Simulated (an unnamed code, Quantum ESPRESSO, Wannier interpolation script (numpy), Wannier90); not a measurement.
# Fe in the unnamed code and in Quantum ESPRESSO with Wannier90, part 2 of 2

The same cell of Fe goes through two programs. Which numbers are robust?

unnamed code, and Quantum ESPRESSO with Wannier90; PBE, plane waves, spinors with spin–orbit coupling; Wannier interpolation.

So far. Step 4 (Sums over the zone): On the meshes from coarse to fine the Hall conductivity along the spin axis at 300 K reads -861, -843 and -847 S/cm. The last step changes it by under 1 %, so at the Fermi energy the sum has settled for this model. Step 5 (SCF on spinors, Quantum ESPRESSO): The run ends ferromagnetic, in the typed pattern.

### Step 8. Wannier90

Level of this step: PBE plane-wave DFT on spinors with spin-orbit coupling, PseudoDojo norm-conserving fully relativistic potentials; Wannier functions (Wannier90).

The subspace is chosen for smoothness across the zone with the frozen states kept; with no localisation steps the functions are the projections of the trial orbitals on that subspace.

Contents of w.win:

```
num_wann = 18
num_bands = 38
exclude_bands = 1-8
dis_win_max = 70.02
dis_froz_max = 21.34
dis_num_iter = 100
dis_conv_tol = 1e-7
dis_mix_ratio = 0.8
num_iter = 0
conv_tol = 1e-6
conv_window = 4
num_print_cycles = 50
guiding_centres = true
spinors = true
spn_formatted = true
write_u_matrices = true
begin projections
f=0.000000,0.000000,0.000000:s;p;d
end projections
begin unit_cell_cart
ang
 -1.42016333 1.42016333 1.42016333
 1.42016333 -1.42016333 1.42016333
 1.42016333 1.42016333 -1.42016333
end unit_cell_cart
begin atoms_frac
Fe 0.00000000 0.00000000 0.00000000
end atoms_frac
mp_grid = 7 7 7
begin kpoints
 0.0000000000 0.0000000000 0.0000000000
 0.0000000000 0.0000000000 0.1428571429
 0.0000000000 0.0000000000 0.2857142857
 ... (the rest of the uniform mesh)
end kpoints
```

On the command line:

```sh
$ OMP_NUM_THREADS=1 mpirun -n 4 wannier90.x w > wannier90.out
```

The log of the run:

```text
[excerpt: banners, tables of k-points and intermediate centres left out]
                                    SYSTEM
                                    ------
                              Lattice Vectors (Ang)
                    a_1    -1.420163   1.420163   1.420163
                    a_2     1.420163  -1.420163   1.420163
                    a_3     1.420163   1.420163  -1.420163
                   Unit Cell Volume:      11.45710  (Ang^3)
                        Reciprocal-Space Vectors (Ang^-1)
                    b_1     0.000000   2.212135   2.212135
[...]
 All done: wannier90 exiting
```

This step gave:

| Quantity | Value |
| --- | --- |
| gauge-invariant spread | 9.916 Å² |
| diagonal spread | 9.80e-6 Å² |
| off-diagonal spread | 8.185 Å² |
| total spread | 18.10 Å² |

Interpolated by postw90 (geninterp) along a path through the zone, the model misses the run's bands near the Fermi energy by 7.1 meV r.m.s. (55 meV at most).

### Step 9. Interpolation on dense meshes

The same sums are made on Wannier90's model.

A script takes Wannier90's subspace and gauge as they are, with no iterations of its own, and reads the exact spin matrices. Pairs of states closer than 0.02 eV are damped in the spin and orbital sums (the key broadening serves the optics alone). Meshes are rounded to multiples of the Wannier mesh, and the results are averaged over the point group, which imposes its zeros and equalities. The key l_leaves_out drops the listed p shells from the orbital operator. Vectors are given as (σ_yz, σ_zx, σ_xy). The axis is that of the majority spin, which the programs print as a positive magnetization (up less down electrons); the magnetic moment of electrons points against their spin, so papers that count along it give the other sign.

Contents of berry.in:

```
seed = w
model = wannier90
reduce_mesh = true
fermi_energy = 18.33790
temperature = 300
threads = 4
electrons = 8
moments = 1.294 1.294 1.294
meshes = 49 49 49  105 105 105  154 154 154
outer_window = 9.77 70.02
frozen_window = 9.77 21.34
l_leaves_out = 2  # p shells of the metals
broadening = 0.05
plane = -0.5 -0.5 -0.0  1 0 0  0 1 0
plane_points = 61
node_window = 0.2
node_mesh = 14
```

On the command line:

```sh
$ python berry.py berry.in
```

The log of the run:

```text
Wannier interpolation of Berry-phase quantities

 bands 38, functions 18, k-points 343 (7 7 7), neighbours 12
 states in the outer window: 30 to 37; frozen: 10 to 12
 subspace: Omega_I = 9.9161 A^2 [...]; least singular value of the projections 2.34e-01; [...]; share on the trial orbitals 0.9850
 total spread 18.1008 A^2
   n      centre (A)                     spread (A^2)
   1    0.0000    0.0000    0.0000     1.6127
   2    0.0000    0.0000    0.0000     1.6331
   3    0.0000    0.0000    0.0000     1.5672
   4    0.0000    0.0000    0.0000     1.5853
   5    0.0000    0.0000    0.0000     1.5672
   6    0.0000    0.0000    0.0000     1.5853
[...]
sums are averaged over 12 operations of the point group (6 with time reversal)
 Fermi level of the model for 8 electrons at 300 K: 18.3397 eV (+2 meV from the typed one)
 model ready after 21 s

 anomalous Hall conductivity at the Fermi level (S/cm)
   mesh            T = 0: yz          zx          xy    |  T: yz          zx          xy       seconds   points summed
   49   49   49       -508.8      -508.8      -508.8  |      -467.7      -467.7      -467.7      31.2    117649
  105  105  105       -492.3      -492.3      -492.3  |      -473.4      -473.4      -473.4      30.6    117992
  154  154  154       -513.7      -513.7      -513.7  |      -477.0      -477.0      -477.0      90.9    351232
 mesh 49 49 49: spin Hall z:xy x:yz y:zx     448.8     448.8     448.8; orbital    2081.4    2081.4    2081.4; Nernst  -0.010  -0.010  -0.010
 mesh 105 105 105: spin Hall z:xy x:yz y:zx     500.2     500.2     500.2; orbital    2072.6    2072.6    2072.6; Nernst   0.365   0.365   0.365
 mesh 154 154 154: spin Hall z:xy x:yz y:zx     463.1     463.1     463.1; orbital    2074.5    2074.5    2074.5; Nernst   0.374   0.374   0.374
 largest part removed by the averaging on the shifted mesh 49 49 49 (noise of model and mesh): ahc 43, shc 89, ohc 25

 at the Fermi level, T = 300 K: states below 8.000, density of states 0.996 /eV a cell
 anomalous Nernst conductivity yz zx xy (A/(m K)):     0.374     0.374     0.374
 plasma energies xx yy zz (eV):    6.443    6.443    6.443
 spin moment of the model (muB):    1.286    1.286    1.286
 orbital moment about the atoms (muB):   0.0319   0.0319   0.0319
 spin Hall conductivity ((hbar/e) S/cm); rows current, columns field
   x         0.0     -161.6      161.6
           163.2       14.5      463.1
          -163.2     -463.1      -14.5
   y       -14.5     -163.2     -463.1
           161.6        0.0     -161.6
           463.1      163.2       14.5
   z        14.5      463.1      163.2
          -463.1      -14.5     -163.2
          -161.6      161.6        0.0
 orbital (atom-centred) Hall conductivity ((hbar/e) S/cm); rows current, columns field
   x         0.0      -10.5       10.5
           -12.7        1.6     2074.5
            12.7    -2074.5       -1.6
   y        -1.6       12.7    -2074.5
            10.5        0.0      -10.5
          2074.5      -12.7        1.6
   z         1.6     2074.5      -12.7
         -2074.5       -1.6       12.7
           -10.5       10.5        0.0
[...]
curvature map on 61 x 61 points: largest |Omega| x y z (A^2)        8.9        8.9        8.9

 touching points of neighbouring bands within 0.2 eV: 4 found (5 s; the search isn't exhaustive)
    k (fractional)              lower band  E-EF (eV)  Chern number
  -0.4874  -0.4945  -0.4874        5       0.055 line or unresolved
   0.4874   0.4945   0.4874        5       0.055 line or unresolved
   0.4945   0.4874   0.4874        5       0.055 line or unresolved
   0.4874   0.4874   0.4945        5       0.055 line or unresolved

 done after 183 s
```

Wall time 3.1 min (4 threads); peak memory 0.49 GiB; 11 min of CPU time.

The model follows the run's bands within 1.5 eV of the Fermi energy to 7.1 meV r.m.s. and 55 meV at worst, inside the 50 and 400 meV that were set as limits.

On the meshes from coarse to fine the Hall conductivity along the spin axis at 300 K reads -810, -820 and -826 S/cm. The last step changes it by under 1 %, so at the Fermi energy the sum has settled for this model.

### Step 10. The two chains compared

Potentials: norm-conserving in the unnamed code, norm-conserving in Quantum ESPRESSO (the same PseudoDojo files). Cutoffs 980 and 1047.6 eV, self-consistent meshes 10×10×10 and 10×10×10, smearing 0.05 and 0.05 eV.

```
                                              quantity   unnamed  Quantum ESPRESSO
          Hall conductivity along the spin axis (S/cm)      -847              -826
miss along the path near the Fermi energy, r.m.s. (eV)  0.006071            0.0071
```

The runs together, line yz. The anomalous Hall conductivity, yz by shift of the Fermi energy, zero at the neutral filling:

```csv
shift of the Fermi energy (eV),unnamed code (S/cm),Quantum ESPRESSO (S/cm)
-1.50,414,426
-1.40,165,128
-1.30,-280,-296
-1.20,-252,-244
-1.10,-101,-80.7
-1.00,-490,-433
-0.90,-141,-107
-0.80,176,215
-0.65,260,255
-0.55,47.6,9.6
-0.45,1.7,-181
-0.35,-299,-335
-0.25,-440,-416
-0.15,-367,-360
-0.05,-438,-432
0.00,-489,-477
0.05,-496,-487
0.15,-434,-412
0.25,-532,-478
0.35,-344,-363
0.45,-265,-262
0.55,-248,-246
0.65,-235,-232
0.80,-218,-216
0.90,-209,-208
1.00,-205,-204
1.10,-208,-209
1.20,-220,-220
1.30,-233,-235
1.40,-252,-256
1.50,-278,-281
```

### Step 11. A check by hand

The volume an atom is 11.46 Å³, and its cube root, d = 2.25 Å, serves as a length scale. One conductance quantum over that length gives (e²/h)/d = 3.874×10⁻⁵ S / 2.25×10⁻⁸ cm = 1722 S/cm. The computed -826 S/cm is -0.48 of that. For a sample with a resistivity of 50 μΩ cm (σ = 2×10⁴ S/cm, a value assumed for the example) the Hall angle would be -826/20000 = -4.1 %.

### Step 12. Summary of results

```
Hall conductivity along the spin axis, unnamed          : -847 S/cm
Hall conductivity along the spin axis, Quantum ESPRESSO : -826 S/cm
```

The Hall conductivities, -847 and -826, differ by 2.5 % of the larger. A shift of the Fermi energy by ±0.1 eV moves the largest component of the unnamed-code model between -496 and -392 S/cm. Leaving out the off-diagonal position elements (the tight-binding limit) moves the Hall vector by 0.54 %. Over the scan the two curves (yz) lie furthest apart at a shift of -0.45 eV (1.7 against -181), which is 34 % of the larger curve's peak. Both models are summed by one script on like meshes, so this tests the states and the Wannier functions, not the sum. The spin operators differ too: projected for the unnamed code, exact for Quantum ESPRESSO. postw90, at 0 K, on coarse meshes and at the typed Fermi energy, gives a Hall vector of (-409, -409, -409) S/cm on 35×35×35; sums at 0 K on such meshes scatter, so these are rough checks. The self-consistent runs give net moments of 2.17 and 2.17 μB a cell. No headline spin Hall value is taken, since the listed components don't have their spin along these moments. Only the intrinsic part is computed; wherever there are carriers, scattering adds side-jump and skew parts of either sign. The typed magnetic state was kept.

Computed beside measured (counted along the magnetisation):

| run | computed (S/cm) | measured | ratio |
| --- | --- | --- | --- |
| unnamed code | 847 | 1032 | 0.82 |
| Quantum ESPRESSO | 826 | 1032 | 0.80 |

**Verdict.** The last run gives 0.80 of the measured value, fair agreement. The cited paper computes 753 S/cm itself, close to the value here, so the miss is not peculiar to this run. The direction of the moments in the measurement isn't matched here. Measured values hold side-jump and skew-scattering parts, disorder and temperature, and differ between samples; the intrinsic part is sensitive to where the functional puts states near the Fermi energy.

[Logs and program files are shortened in this print: banners, set-up blocks, solver, clock and traceback lines can be left out without a mark of their own.]

[Logs are printed without paths, hosts, clocks, repeated set-up lines and the standing remarks that a program may print on its own settings, such as how far it seeks lower states.]

[Hosts, paths, dates, database ids (printed as entryN), source tags and the programs' standing remarks are cut or masked in the printed files.]

[Where a cell is said to come from a database of computed structures, the database is the Materials Project.]

[Lattice constants of own cells that a recipe calls measured were typed without a cited source.]

[This study's Quantum ESPRESSO runs used version 7.5.]
